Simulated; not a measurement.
# GaN (F-43m): Mg_Ga, q = +1, part 2 of 2

Aim: the structure, spin and electronic states of Mg_Ga in GaN (F-43m) with charge +1. The model is a cell of 54 host atoms with 1 Ga taken out and 1 Mg put in.

Plane-wave PAW DFT, r2SCAN; relaxation and single points of a defect supercell at fixed charge in a uniform background.

So far: Starting point; Relaxation, r2SCAN.

**3. Single point on the relaxed structure**

Level of this step: plane-wave PAW DFT, r2SCAN; single point of a charged defect supercell on the structure relaxed with r2SCAN; PAW set soft_1.

This run also reports how far each state near the gap is spread, and the spin density at the nuclei.

File qp1_M2.point/input.yaml:

```yaml
crystal:
  checkpoint: "../qp1_M2.relax.run"
  host: checkpoint
total_charge: 1
basis:
  ecutwfc: 500
  xc_grid: 2
hamiltonian:
  xc: r2scan
  pseudopotentials: { kind: paw, paw: { folder: soft_1 } }
kpoints:
  mp_grid: { grid: [2, 2, 2], shift: [0.5, 0.5, 0.5] }
magnetization:
  spin_polarized: true
  initial_magnetization: 2
  spin_locking: { lock_magnetization: hard }
scf:
  occupations: { method: fermi_dirac, width: 0.01 }
  max_iter: 80
output:
  forces: true
  eigenvalues: true
  charged_corrections:
    epsilon: 6.0
    static_epsilon: 10.56
    defect_position: [0.333333, 0.666667, 0.666667]
  eigenstates: { localisation: true }
  populations: true
  efg: {}
checkpoint:
  read: "../qp1_M2.relax.run"
  write: "../qp1_M2.point.run"
  compress: false
  write_wavefunctions: false
  write_every: 100000
```

Command:

```console
$ dft run input.yaml --threads 4 --pin off --max-ram 15073MiB --backend cpu --events-out ev --progress --plain --runs-dir out
```

Numbers of over 12 decimals in the logs are rounded to 6 here.

Output:

```text
[...]
crystal.checkpoint: the structure is that of <dir>, a `relax` run, at its step 5: its result, under r2scan at a charge of 1 e; 54 atoms read, 0 with a starting moment; crystal.structure_sha256 for this input is
[...]
Crystal: 54 atoms, lattice volume = 614.353 Å³
Basis set: ecut = 500 eV, 15593 PW (Γ), exchange–correlation on 144×144×144 points (8 copies of the dense FFT grid, shifted against one another)
Bands: 296, of which v1, the nominal top of the filled ones, is band 241 counted from 1 (240 counted from 0)
Symmetry: 1 space group operations
[...]
k-points: 4 of 8 (time reversal used)
[...]
Stability of the state it starts from, as read at its close in the collinear treatment: not read, because the mixer in use, unlike msr1, does not test its closes by its own steps (another_mixer); its run was given moments
Starting moments: Σ|m| = 2 μB on 54 of 54 sites; this step starts from the density that it was given
[...]
SCF iter   2: F=-110906.087577 eV  HF=-110906.087577 eV  |F-HF|=6.96e-9  |Δ(HF+E_count)|=   3.77e-9  Δρ=8.57e-7 (↑7.82e-7 ↓8.57e-7)  dr2=2.06e-8  dr2_τ=8.82e-11  dr2_m=8.51e-11  M=2.000 μB ∫|m|=2.410 μB  ethr=1.03e-11  ⟨swp⟩=1.4  Hψ=6503  notcnv=0
SCF 1 converged in 2 iterations: F = -110906.087577 eV  dr2 = 2.06e-8
[...]
this state was not tested for a lower state beside it, because the mixer in use, unlike msr1, does not test its closes by its own steps (another_mixer; see scf.mixing.algorithm and scf.lower_state_search)
SCF converged after 2 iterations
Magnetization: 2.0000 μB (242.0000 up, 240.0000 down)
Absolute magnetization: 2.4124 μB (∫|ρ↑−ρ↓|, with the PAW one-centre terms)
[...]
Per-site moments (μB) at R_I (Å): [(0.00081397, 0.803268), (0.029380, 0.802457), (0.000796495, 0.802899), [... 51 left out ...]
Free energy (F): -110906.087577 eV
[...]
Internal energy: -110906.087523 eV  (E = F + TS)
E sigma→0 (E₀):  -110906.087550 eV
Entropy (-TS):   -0.000054 eV (-0.001 meV/atom)
Fermi energy:    9.137964 (↑ 10.680362, ↓ 9.034383) eV
[...]
--- Forces (eV/Å), atoms counted from 1 ---
  atom   1  Ga     0.00058017    -0.00081743    -0.00057826
  atom   2  N      0.00022935     0.00183637     0.00152992
  [... 15 atoms left out ...]
  atom  18  N      0.00263985     0.00454377     0.00377865
  [... 10 atoms left out ...]
  atom  29  Ga    -0.00139439    -0.00111486    -0.00280223
  atom  30  N      0.00276736     0.00479680     0.00462791
  [... 2 atoms left out ...]
  atom  33  Ga    -0.00158550     0.00067215    -0.00493667
  atom  34  N      0.00168145     0.00492319     0.00401522
  atom  35  Mg    -0.00257699    -0.00968257    -0.00677578
  atom  36  N      0.00278977     0.00432135     0.00251439
  [... 10 atoms left out ...]
  atom  47  Ga     0.00152209    -0.00050452     0.00136801
  [... 3 atoms left out ...]
  atom  51  Ga     0.00331894     0.00091894     0.00084816
  [... 1 atom left out ...]
  atom  53  Ga     0.00087051    -0.00199779    -0.00042979
  [... 1 atom left out ...]
  max |Σ_I F_I| component: 4.70e-3 eV/Å
--- PAW observables at the nuclei: V_zz in 10²¹ V/m², potentials from the cell's mean, atoms counted from 1 ---
  [... 34 lines on atoms farther from the defect left out ...]
  atom  18  N  V_zz =    -1.820293   η = 0.0475   by run symmetry: allowed
            electrostatic potential = -517.918091 V   contact ρ = 1412.720768 e/Å³   contact ρ_s (e/Å³): all electrons +0.162873, valence +0.385146
  [... 20 lines on atoms farther from the defect left out ...]
  atom  29  Ga V_zz =    -1.776623   η = 0.5073   by run symmetry: allowed
[...]
atom  30  N  V_zz =    -1.827342   η = 0.0473   by run symmetry: allowed
[...]
atom  33  Ga V_zz =    -1.771340   η = 0.4878   by run symmetry: allowed
[...]
atom  34  N  V_zz =    -1.825175   η = 0.0465   by run symmetry: allowed
[...]
atom  35  Mg V_zz =    +0.162133   η = 0.0633   by run symmetry: allowed
[...]
atom  36  N  V_zz =    -1.101492   η = 0.0004   by run symmetry: allowed
[...]
atom  47  Ga V_zz =    -1.710622   η = 0.3405   by run symmetry: allowed
[...]
atom  51  Ga V_zz =    -1.708660   η = 0.3453   by run symmetry: allowed
[...]
atom  53  Ga V_zz =    -1.544570   η = 0.6704   by run symmetry: allowed
[...]
--- Charged-cell corrections in eV (Makov–Payne, q = +1.000 e, ε = 6.000 of the electrons, 10.560 with the ions) ---
[...]
E_corr1          = +0.407697  (monopole, q²α_M/2εL)
  F Makov-Payne    = n/a  (the rows are of the electrons' constant alone; dft place-levels tells what screens the charge)
[...]
--- Band table (eV; the first three rows and the last of 8) ---
[...]
[... further k-points left out ...]
--- Löwdin populations: 54 sites ---
  site symbol       q [e]    m [muB]
     0     Ga     12.1489    -0.0062
     1      N      5.7855     0.0391
  [... 15 atoms left out ...]
    17      N      5.9207     0.2104
  [... 10 atoms left out ...]
    28     Ga     12.1713    -0.0152
    29      N      5.9209     0.2099
  [... 2 atoms left out ...]
    32     Ga     12.1713    -0.0152
    33      N      5.9209     0.2100
    34     Mg      8.3762    -0.0117
    35      N      5.9049     0.2527
  [... 10 atoms left out ...]
    46     Ga     12.1719    -0.0154
  [... 3 atoms left out ...]
    50     Ga     12.1719    -0.0154
  [... 1 atom left out ...]
    52     Ga     12.1713    -0.0174
  [... 1 atom left out ...]
  spilling = 0.001749 (of n_electrons = 482.000000)
```

Elapsed: 2.1 min, on 4 threads of Arm Neoverse V1, shared host; peak memory 4.8 GiB; 7.8 min of CPU time.

From eigenstates.tsv, first k-point; energies on the run's zero. The participation number counts the atoms that a state is spread over, of 54; bands count from 0.

```
spin  band  energy (eV)  occupation  participation  largest share on  share
down   234        8.586        1.00           31.5               N18   0.05
down   235        8.699        1.00           28.0               N12   0.07
down   236        8.699        1.00           28.0               N28   0.07
down   237        8.827        1.00            7.1               N36   0.34
down   238        8.949        1.00           21.6               N34   0.13
down   239        8.949        1.00           21.6               N18   0.14
down   240        9.348        0.00           24.1               N30   0.10
down   241        9.349        0.00           24.1               N18   0.12
down   242       12.256        0.00           52.8                N2   0.02
down   243       13.985        0.00           52.5              Ga37   0.03
down   244       14.054        0.00           50.3              Ga27   0.03
  up   236        8.524        1.00           25.5               N18   0.08
  up   237        8.524        1.00           25.5               N30   0.11
  up   238        8.737        1.00           31.2               N34   0.08
  up   239        8.737        1.00           31.3               N18   0.07
  up   240        9.163        1.00           35.6               N34   0.04
  up   241        9.163        1.00           35.6               N18   0.04
  up   242       12.191        0.00           52.9                N2   0.02
  up   243       13.938        0.00           52.9              Ga37   0.02
  up   244       14.038        0.00           50.7              Ga49   0.03
  up   245       14.042        0.00           50.4              Ga27   0.03
  up   246       14.042        0.00           50.4              Ga11   0.03
```

Under r2SCAN at the first k-point of a 2×2×2 shifted mesh, the highest filled state is spin up, spread over 36 of 54 atoms, and the lowest empty one, 0.19 eV above it, is spin down, spread over 24 of 54 atoms.

Löwdin populations of the atoms near the centre, and their excess over far atoms of the same element, which can also hold differences between inequivalent host sites (the log counts sites from 0):

```
atom  distance from the centre (Å)  electrons  excess
Mg35                          0.01      8.376       -
 N30                          2.04      5.921   0.143
 N34                          2.04      5.921   0.143
 N36                          2.05      5.905   0.127
 N18                          2.05      5.921   0.143
Ga47                          3.17     12.172   0.024
Ga51                          3.17     12.172   0.024
Ga53                          3.18     12.171   0.023
```

The largest moments in the atoms' spheres: N36 0.18, N18 0.15, N34 0.15, N30 0.15, N54 0.10, N24 0.10 μB.

Contact couplings A = (2/3) μ0 ge μB gN μN ρs / (2S h), for each element's most abundant magnetic isotope:

```
atom  isotope  distance from the centre (Å)  contact spin density (e/Å³)  A (MHz)
Ga23     69Ga                          3.19                       -0.679    -54.1
Ga53     69Ga                          3.18                       -0.679    -54.1
Ga31     69Ga                          3.18                       -0.679    -54.1
Ga17     69Ga                          3.19                       -0.604    -48.2
Ga33     69Ga                          3.18                       -0.604    -48.1
Ga29     69Ga                          3.18                       -0.603    -48.1
Ga13     69Ga                          3.19                       -0.592    -47.2
 Ga5     69Ga                          3.19                       -0.592    -47.2
Ga21     69Ga                          3.18                       -0.591    -47.1
Ga51     69Ga                          3.17                       -0.591    -47.1
```

From the caveats of place-levels on the r2SCAN run of this state at a 2×2×2 shifted mesh, each cut to its opening words:

- charge +1 (2 μB): it parts from the run at its places by a charge that spreads by about 1.7 Å along one vector (1.3 Å or more is wide), by its potential at epsilon 6, taken for [...]
- charge +1 (2 μB): its alignment with the host at atomic sites is doubtful: the mean over the far sites moves by -0.0880 eV from their farther parts to their nearer, more than [...]
- charge +1 (2 μB): its moments are held at its close (magnetization.spin_locking), by a field of 0.025 eV a Bohr magneton, and its energy and levels are of the state that this [...]
- charge +1 (2 μB): flagged: stability check not made

**4. Results**

| Item | Value |
| --- | --- |
| charge | +1 |
| total moment | 2.00 μB, locked in the input |
| energy over the lowest state of this charge, uncorrected | 0.04 eV |
| energy gained in the first finished relaxation of this state as set up | 1.53 eV, from the randomly displaced start |
| largest displacement from the ideal sites | 0.10 Å |
| neighbours of Mg35 | N 2.04, N 2.04, N 2.04, N 2.05, Ga 3.18, Ga 3.18, Ga 3.18, Ga 3.18, Ga 3.18, Ga 3.18, Ga 3.18, Ga 3.18, Ga 3.18, Ga 3.18 Å |
| move of Mg35 off its site | 0.00 Å |
| highest filled state at the first k-point | spin up, spread over 36 of 54 atoms |
| lowest empty state at the first k-point | 0.19 eV above it, spin down, spread over 24 of 54 atoms |
| largest moment in an atom's sphere | 0.18 μB on N36 |

At charge +1 the cell relaxes by 1.53 eV from its start (a figure that depends in part on that start) in its first finished relaxation; after the last one (r2SCAN) atoms stand up to 0.10 Å from the ideal sites; at the first k-point the highest filled state is spread over 36 of 54 atoms and the lowest empty one lies 0.19 eV above it. place-levels (r2SCAN) holds charge +1 at 0 μB (lowest) and 2 μB (0.07 eV over the lowest), and puts (+1/0) at 0.00 eV (with band filling) above the valence top, with a gap of 2.17 eV. Another run of this charge, with another spin or start, lies 0.04 eV lower under r2SCAN at a 2×2×2 shifted mesh, a margin that sampling or further relaxation can turn. The energy fell by 1.527 eV from the randomly displaced start; against the sites as typed, N36 ends farthest off, by 0.10 Å, once the mean shift is taken out. Under r2SCAN the spin or a carrier reads as spread out; as far as it is, those hyperfine couplings shrink as the cell grows and aren't those of a centre alone. What this leaves open: r2SCAN makes the gap too small and tends to spread out bound carriers.

[Logs are printed without paths, hosts, clocks, repeated set-up lines and the standing remarks that a program may print on its own settings, such as how far it seeks lower states.]

[Hosts, paths, dates, database ids (printed as entryN), source tags and the programs' standing remarks are cut or masked in the printed files.]

[A defect's name tells the site on which it was built; relaxed atoms can leave that site.]

[For some hosts the program warned that the k-mesh of the response run may be too coarse for force constants and the static dielectric constant; such warnings are not shown here.]
